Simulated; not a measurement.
# The vacancy V_Cl in KCl (Fm-3m) at charge 0, part 2 of 2

Aim: the structure, spin and electronic states of V_Cl in KCl (Fm-3m) with charge 0. The model is a cell of 54 host atoms with 1 Cl taken out.

Plane-wave PAW DFT, PBEsol; relaxation and single points of a defect supercell.

So far: The starting structure; Relaxing the atoms, PBEsol.

### 3. Single point on the relaxed structure

Level of this step: plane-wave PAW DFT, PBEsol; single point of a neutral defect supercell on the structure relaxed with PBEsol.

The relaxed structure is kept and the sampling changed to a 2×2×2 shifted mesh. This run also reports how far each state near the gap is spread, and the spin density at the nuclei.

The sampling is now a 2×2×2 shifted mesh.

q0_M1.point/input.yaml reads:

```yaml
crystal:
  checkpoint: "../q0_M1.relax.run"
  host: checkpoint
basis:
  ecutwfc: 420
  xc_grid: 2
hamiltonian:
  xc: pbesol
kpoints:
  mp_grid: { grid: [2, 2, 2], shift: [0.5, 0.5, 0.5] }
magnetization:
  spin_polarized: true
  initial_magnetization: 1
  spin_locking: { lock_magnetization: hard }
scf:
  occupations: { method: fermi_dirac, width: 0.01 }
  max_iter: 60
output:
  forces: true
  eigenvalues: true
  charged_corrections:
    epsilon: 2.38
    static_epsilon: 5.25
    defect_position: [0.5, 0.5, 0.5]
  eigenstates: { localisation: true }
  populations: true
  efg: {}
  band_densities: [{ bands: [v1, v1] }, { bands: [c1, c1] }]
  write_density: true
  write_potential: true
  volumetric_format: npy
checkpoint:
  read: "../q0_M1.relax.run"
  write: "../q0_M1.point.run"
  compress: false
  write_wavefunctions: false
  write_every: 100000
```

The run is started by

```
$ dft run input.yaml --threads 4 --pin off --max-ram 14131MiB --backend cpu --events-out ev --progress --plain --runs-dir out
```

Numbers of over 12 decimals in the logs are rounded to 6 here.

The program printed:

```text
[...]
crystal.checkpoint: the structure is that of <dir>, a `relax` run, at its step 3: its result, under pbesol at a charge of 0 e; 53 atoms read, 0 with a starting moment; crystal.structure_sha256 for this input is
[...]
Crystal: 53 atoms, lattice volume = 1642.389 Å³
Basis set: ecut = 420 eV, 32143 PW (Γ), exchange–correlation on 180×180×180 points (8 copies of the dense FFT grid, shifted against one another)
Bands: 266, of which v1, the nominal top of the filled ones, is band 213 counted from 1 (212 counted from 0)
Symmetry: 1 space group operations
[...]
k-points: 4 of 8 (time reversal used)
[...]
Stability of the state it starts from, as read at its close in the collinear treatment: not read negative (Ritz values of 1 − χ₀K, real part plus size of imaginary part, from 1.0 to 1.9, by its mixing steps under no symmetry); [...]
Starting moments: Σ|m| = 1 μB on 53 of 53 sites; this step starts from the density that it was given
[...]
iter 1 solved again at ethr=9.11e-7 eV; its pass at ethr=3.10e-3 eV (dr2=3.87e-3 eV) is discarded
[...]
SCF iter   8: F=-68614.831690 eV  HF=-68614.831690 eV  |F-HF|=2.36e-9  |Δ(HF+E_count)|=   2.61e-8  Δρ=4.84e-8 (↑3.86e-8 ↓4.84e-8)  dr2=1.76e-10  dr2_m=7.15e-12  M=1.000 μB ∫|m|=1.010 μB  ethr=1.37e-12  ⟨swp⟩=4.2  Hψ=10529  notcnv=0
SCF 1 converged in 8 iterations: F = -68614.831690 eV  dr2 = 1.76e-10
[...]
SCF converged after 8 iterations
[...]
an eigenvalue changed by more than its tolerance at an iteration that met the thresholds in force, so the SCF went on 1 time: the last check found none over its tolerance
Magnetization: 1.0000 μB (213.0000 up, 212.0000 down)
Absolute magnetization: 1.0105 μB (∫|ρ↑−ρ↓|, with the PAW one-centre terms)
[...]
Per-site moments (μB) at R_I (Å): [(0.000445069, 1.283139), (0.000248414, 1.286344), (0.000437428, 1.286999), [... 50 left out ...]
Free energy (F): -68614.831690 eV
[...]
Internal energy: -68614.831690 eV  (E = F + TS)
E sigma→0 (E₀):  -68614.831690 eV
Fermi energy:    5.478048 (↑ 5.781281, ↓ 3.275069) eV
[...]
--- Forces (eV/Å), atoms counted from 1 ---
  atom   1  K      0.00014024     0.00144677     0.00190778
  atom   2  Cl     0.00139317    -0.00103031    -0.00099064
  [... 23 atoms left out ...]
  atom  26  Cl    -0.00815955    -0.01081646     0.00063158
  [... 1 atom left out ...]
  atom  28  K     -0.00107599     0.00077662     0.02103919
  [... 2 atoms left out ...]
  atom  31  Cl    -0.00169590    -0.00801177     0.00919460
  atom  32  K     -0.00181460     0.02299401    -0.00178093
  [... 1 atom left out ...]
  atom  34  K     -0.02003568    -0.00005964    -0.00129400
  [... 4 atoms left out ...]
  atom  39  Cl    -0.00680620     0.00926011     0.00042096
  [... 3 atoms left out ...]
  atom  43  Cl    -0.00744769    -0.00044654     0.00544620
  atom  44  K      0.02137012     0.00126020     0.00150531
  [... 1 atom left out ...]
  atom  46  K      0.00139272    -0.02146117    -0.00258844
  [... 3 atoms left out ...]
  atom  50  K      0.00165575    -0.00015938    -0.01987994
  [... 3 atoms left out ...]
  max |Σ_I F_I| component: 3.60e-7 eV/Å
--- PAW observables at the nuclei: V_zz in 10²¹ V/m², potentials from the cell's mean, atoms counted from 1 ---
  [... 50 lines on atoms farther from the defect left out ...]
  atom  26  Cl V_zz =    -0.061067   η = 0.6642   by run symmetry: allowed
            electrostatic potential = -1772.734015 V   contact ρ = 24016.045984 e/Å³   contact ρ_s (e/Å³): all electrons +0.162680, valence +0.161807
  [... 2 lines on atoms farther from the defect left out ...]
  atom  28  K  V_zz =    +0.630125   η = 0.0086   by run symmetry: allowed
[...]
atom  31  Cl V_zz =    -0.063529   η = 0.5633   by run symmetry: allowed
[...]
atom  32  K  V_zz =    +0.618251   η = 0.0188   by run symmetry: allowed
[...]
atom  34  K  V_zz =    +0.624621   η = 0.0141   by run symmetry: allowed
[...]
atom  39  Cl V_zz =    -0.060276   η = 0.6288   by run symmetry: allowed
[...]
atom  43  Cl V_zz =    -0.061954   η = 0.5750   by run symmetry: allowed
[...]
atom  44  K  V_zz =    +0.613894   η = 0.0479   by run symmetry: allowed
[...]
atom  46  K  V_zz =    +0.614574   η = 0.0611   by run symmetry: allowed
[...]
atom  50  K  V_zz =    +0.610882   η = 0.0110   by run symmetry: allowed
[...]
--- Band table (eV; the first three rows and the last of 8) ---
[...]
[... further k-points left out ...]
--- Löwdin populations: 53 sites ---
  site symbol       q [e]    m [muB]
     0      K      8.2421     0.0018
     1     Cl      7.6999     0.0002
  [... 23 atoms left out ...]
    25     Cl      7.7030     0.0066
  [... 1 atom left out ...]
    27      K      8.3242     0.1150
  [... 2 atoms left out ...]
    30     Cl      7.7031     0.0066
    31      K      8.3241     0.1148
  [... 1 atom left out ...]
    33      K      8.3244     0.1152
  [... 4 atoms left out ...]
    38     Cl      7.7031     0.0066
  [... 3 atoms left out ...]
    42     Cl      7.7031     0.0066
    43      K      8.3245     0.1152
  [... 1 atom left out ...]
    45      K      8.3244     0.1151
  [... 3 atoms left out ...]
    49      K      8.3247     0.1155
  [... 3 atoms left out ...]
  spilling = 0.004105 (of n_electrons = 425.000000)
--- Band densities, each state counted as filled ---
  window                                       electrons  max residual (eV)  cut levels
  bands: [v1, v1]                    1.000000 + 1.000000             3.6e-4           0
  bands: [c1, c1]                    1.000000 + 1.000000             2.9e-4           0
```

Elapsed: 7.7 min, on 4 threads of Arm Neoverse V1, shared host; peak memory 8 GiB; 29 min of CPU time.

The column dr2 measures how far the density is from self-consistency, as an energy; F and HF (Harris–Foulkes) agree once it is small.

Under PBEsol at a 2×2×2 shifted mesh the largest force component on this structure is 0.02 eV/Å.

From eigenstates.tsv, first k-point; energies on the run's zero. The participation number counts the atoms that a state is spread over, of 53; bands count from 0.

```csv
spin,band,energy (eV),occupation,participation,largest share on,share
down,206,0.648,1.00,24.0,Cl2,0.07
down,207,0.648,1.00,23.9,Cl51,0.07
down,208,0.654,1.00,24.6,Cl16,0.06
down,209,0.726,1.00,27.2,Cl51,0.05
down,210,0.794,1.00,27.2,Cl4,0.05
down,211,0.794,1.00,27.2,Cl47,0.05
down,212,5.749,0.00,20.2,K50,0.09
down,213,6.588,0.00,31.8,K50,0.06
down,214,7.246,0.00,48.2,K46,0.03
down,215,7.478,0.00,39.6,K50,0.05
down,216,7.478,0.00,39.7,K32,0.06
up,207,0.646,1.00,22.6,Cl4,0.07
up,208,0.652,1.00,24.8,Cl16,0.06
up,209,0.723,1.00,27.1,Cl51,0.05
up,210,0.792,1.00,27.1,Cl4,0.05
up,211,0.792,1.00,27.1,Cl47,0.05
up,212,5.132,1.00,9.8,K50,0.13
up,213,6.355,0.00,49.6,K50,0.03
up,214,7.122,0.00,35.6,K46,0.05
up,215,7.256,0.00,16.7,K44,0.12
up,216,7.256,0.00,16.7,K32,0.11
up,217,7.452,0.00,50.3,K34,0.03
```

Under PBEsol at the first k-point of a 2×2×2 shifted mesh, the highest filled state is spin up, spread over 10 of 53 atoms, and the lowest empty one, 0.62 eV above it, is spin down, spread over 20 of 53 atoms.

Löwdin populations of the atoms near the centre, and their excess over far atoms of the same element, which can also hold differences between inequivalent host sites (the log counts sites from 0):

```csv
atom,distance from the centre (Å),electrons,excess
K44,3.16,8.324,0.083
K50,3.16,8.325,0.084
K32,3.16,8.324,0.083
K46,3.17,8.324,0.083
K28,3.17,8.324,0.083
K34,3.17,8.324,0.083
Cl26,4.41,7.703,0.003
Cl43,4.41,7.703,0.003
```

The atoms' spheres hold 0.15 of the 1 μB, none over 0.02 μB.

Isotropic hyperfine couplings from the contact spin densities (Fermi contact term with core polarisation, no dipolar part), the largest:

```csv
atom,isotope,distance from the centre (Å),contact spin density (e/Å³),A (MHz)
K50,39K,3.16,0.713,22.1
K44,39K,3.16,0.710,22.0
K46,39K,3.17,0.709,22.0
K34,39K,3.17,0.709,21.9
K28,39K,3.17,0.707,21.9
K32,39K,3.16,0.706,21.9
Cl45,35Cl,4.41,0.163,10.6
Cl33,35Cl,4.42,0.163,10.6
Cl26,35Cl,4.41,0.163,10.6
Cl22,35Cl,4.41,0.162,10.5
```

Spin density in the ac plane at fractional y = 0.500, through the centre, with atoms of Cl within 0.45 Å of it.

Ten even steps from '0' (-0.01 × 1e-2 e/Å³) to '9' (2.87 × 1e-2 e/Å³), each cell a mean:
```
0000000000000000000000000000000000000
0000000000000000000000000000000000000
0000000000000000000000000000000000000
0000000000000000000000000000000000000
0000000100000000001000000000000000000
0000000000000000000000000000000000000
0000000000001111100000000000000000000
0000000000012223222100000000000000000
0000000000123345554321000000000000000
0000000000123467777643210000000000000
0000000000123467899875421000000000000
0000000100012457899997642100010000000
0000000000001246789998753210000000000
0000000000000124578888754210000000000
0000000000000012345666654210000000000
0000000000000000122344433210000000000
0000000000000000001112221100000000000
0000000000000000000000000000000000000
0000000000000000000000000000000000000
0000000000000000000000000000010000000
0000000000000000000000000000000000000
0000000000000000000000000000000000000
0000000000000000000000000000000000000
0000000000000000000000000000000000000
```
Columns run along a (13.2 Å), rows up along c (13.2 Å). Atoms in or near the plane, at fractional coordinates: Cl at (0.17, 0.17), Cl at (0.17, 0.50), Cl at (0.17, 0.83), Cl at (0.50, 0.17), Cl at (0.50, 0.83), Cl at (0.83, 0.17), Cl at (0.83, 0.50), Cl at (0.83, 0.83).

Electrostatic potential energy in the ac plane at fractional y = 0.500, through the centre, with atoms of Cl within 0.45 Å of it. With pseudopotentials it is smooth inside the atoms' cores, unlike the true potential.

Ten even steps from '0' (-45 eV) to '9' (8 eV), each cell a mean:
```
9999999999999999999999999999999999999
9999999999999999999999999999999999999
9998434799999998534699999999733589999
9998300169999999500048999999610037999
9999730038999999841017999999962005999
9999997678999999998668999999998667999
9999999999999999999999999999999999999
9999999999999999999999999999999999999
9999999999999999999999999999999999999
9999999999999999999999999999999999999
9998434799999999999999999999733589999
9998300169999999999999999999610037999
9999730038999999999999999999962015999
9999997678999999999999999999998667999
9999999999999999999999999999999999999
9999999999999999999999999999999999999
9999999999999999999999999999999999999
9999999999999999999999999999999999999
9998434799999998534699999999743589999
9998300169999999500048999999610027999
9999730038999999841017999999962015999
9999997678999999997668999999998667999
9999999999999999999999999999999999999
9999999999999999999999999999999999999
```
Columns run along a (13.2 Å; values clipped at the 3rd and 97th percentile), rows up along c (13.2 Å). Atoms in or near the plane, at fractional coordinates: Cl at (0.17, 0.17), Cl at (0.17, 0.50), Cl at (0.17, 0.83), Cl at (0.50, 0.17), Cl at (0.50, 0.83), Cl at (0.83, 0.17), Cl at (0.83, 0.50), Cl at (0.83, 0.83).

Valence density in the ac plane at fractional y = 0.500, through the centre, with atoms of Cl within 0.45 Å of it. It is the smooth field of the valence electrons, not physical close to the nuclei.

Ten even steps from '0' (0.0 e/Å³) to '9' (1.7 e/Å³), each cell a mean:
```
0000000000000000000000000000000000000
0001221000000001221000000001221100000
0013787410000002687520000002588620000
0013874851000002784772000001595583100
0001487983100000378895100000258796200
0000024652100000013553100000012554200
0000000110000000000011000000000011000
0000000000000000000000000000000000000
0000000000000000000000000000000000000
0001221000000000000000000001121100000
0014787410000000000000000002588620000
0013874851000000000000000001595584100
0001487983100000000000000000258796200
0000024652100000000000000000013564200
0000000110000000000000000000000011000
0000000000000000000000000000000000000
0000000000000000000000000000000000000
0001221000000001221000000001121100000
0013787310000002687520000002588620000
0013874851000002784772000001595584100
0001487983100000377895100000258796200
0000024652100000013553100000013564200
0000000110000000000011000000000011000
0000000000000000000000000000000000000
```
Columns run along a (13.2 Å), rows up along c (13.2 Å). Atoms in or near the plane, at fractional coordinates: Cl at (0.17, 0.17), Cl at (0.17, 0.50), Cl at (0.17, 0.83), Cl at (0.50, 0.17), Cl at (0.50, 0.83), Cl at (0.83, 0.17), Cl at (0.83, 0.50), Cl at (0.83, 0.83).

From the caveats of place-levels on the PBEsol run of this state at a 2×2×2 shifted mesh, each cut to its opening words:

- charge 0 (1 μB): its alignment with the host at atomic sites is doubtful: the cell is too small to show whether the defect's potential has decayed: take a larger one

### 4. Results

```yaml
charge: 0
total_moment: 1.00 μB, locked in the input
energy_gained_in_the_first_finished_relaxation_of_this_state_as_set_up: 0.12 eV, from the randomly displaced start
largest_displacement_from_the_ideal_sites: 0.04 Å
atoms_nearest_to_the_centre: K 3.16, K 3.16, K 3.16, K 3.17, K 3.17, K 3.17 Å
highest_filled_state_at_the_first_k_point: spin up, spread over 10 of 53 atoms
lowest_empty_state_at_the_first_k_point: 0.62 eV above it, spin down, spread over 20 of 53 atoms
largest_contact_hyperfine_coupling: 22 MHz (39K, K50)
```

At charge 0 the cell relaxes by 0.12 eV from its start (a figure that depends in part on that start) in its first finished relaxation; after the last one (PBEsol) atoms stand up to 0.04 Å from the ideal sites; at the first k-point the highest filled state is spread over 10 of 53 atoms and the lowest empty one lies 0.62 eV above it. place-levels (PBEsol) holds charge 0 at 1 μB, and puts (+1/0) at 4.09 eV and (0/−1) at 5.19 eV (with band filling) above the valence top, with a gap of 5.10 eV. The energy fell by 0.118 eV from the randomly displaced start; against the sites as typed, K32 ends farthest off, by 0.04 Å, once the mean shift is taken out. Limits: PBEsol makes the gap too small and tends to spread out bound carriers.

[Logs are printed without paths, hosts, clocks, repeated set-up lines and the standing remarks that a program may print on its own settings, such as how far it seeks lower states.]

[Hosts, paths, dates, database ids (printed as entryN), source tags and the programs' standing remarks are cut or masked in the printed files.]

[A defect's name tells the site on which it was built; relaxed atoms can leave that site.]

[For some hosts the program warned that the k-mesh of the response run may be too coarse for force constants and the static dielectric constant; such warnings are not shown here.]
